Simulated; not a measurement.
In doubt: masses and optical values from hybrid runs of this build are listed as unsure (in some of the runs), which bears on the screening that GW takes from such a start.

ZnWO4 (P2/c), computed twice by G0W0.

```
Zn W O
1.0
     4.69860    0.00000    0.00000
     0.00000    5.72930    0.00000
    -0.05299    0.00000    4.93642
Zn W O
2 2 8
Cartesian
  2.3361 3.9188 1.2341
  2.3096 1.8105 3.7023
  -0.0132 1.0461 1.2341
  -0.0397 4.6832 3.7023
  0.9695 0.6021 4.6220
  3.6496 0.6021 2.7827
  3.6761 5.1272 0.3144
  0.9960 5.1272 2.1538
  1.1840 2.1640 1.9726
  3.4881 2.1640 0.4956
  3.4616 3.5653 2.9638
  1.1575 3.5653 4.4408
```

The cell and positions come from the Crystallography Open Database and are kept as given unless a step says otherwise. Spin-orbit coupling is left out unless a run names it.

The first (start LDA, 4×4×4 mesh, 790 empty bands, screening to 190 eV, hard PAW files; 1 × NVIDIA H100 80GB HBM3 (shared by 3 runs) with 4 threads of AMD EPYC 7R13 (Zen 3), shared host) gave, on its mesh: starting gap 2.86 eV, G0W0 gap 4.41 eV, RPA ε∞ (mean) 5.28, 4.5 min.

Q: The second changes start from LDA to HSE06. What does it give?

It gave: starting gap 4.44 eV, G0W0 gap 4.91 eV, RPA ε∞ (mean) 3.98, 12 min. The G0W0 gap moves by +0.49 eV, +1.58 eV from the start and −1.08 eV from the correction.

Limits: not at the basis limit; d shell near the gap, gap tends to lie low; no spin-orbit coupling.

[Paths, hosts, dates, memory and timing lines, banners, echoed tables and standing remarks are left out of the program output.]

[Logs are printed without paths, hosts, clocks, repeated set-up lines and the standing remarks that a program may print on its own settings, such as how far it seeks lower states.]

[Runs of the session that timed out or met a known fault of the program may be left out.]

[Cells called generated may have been cut or substituted from an entry of the Crystallography Open Database or the Materials Project.]

[Hosts, paths, dates, database ids (printed as entryN), source tags and the programs' standing remarks are cut or masked in the printed files.]
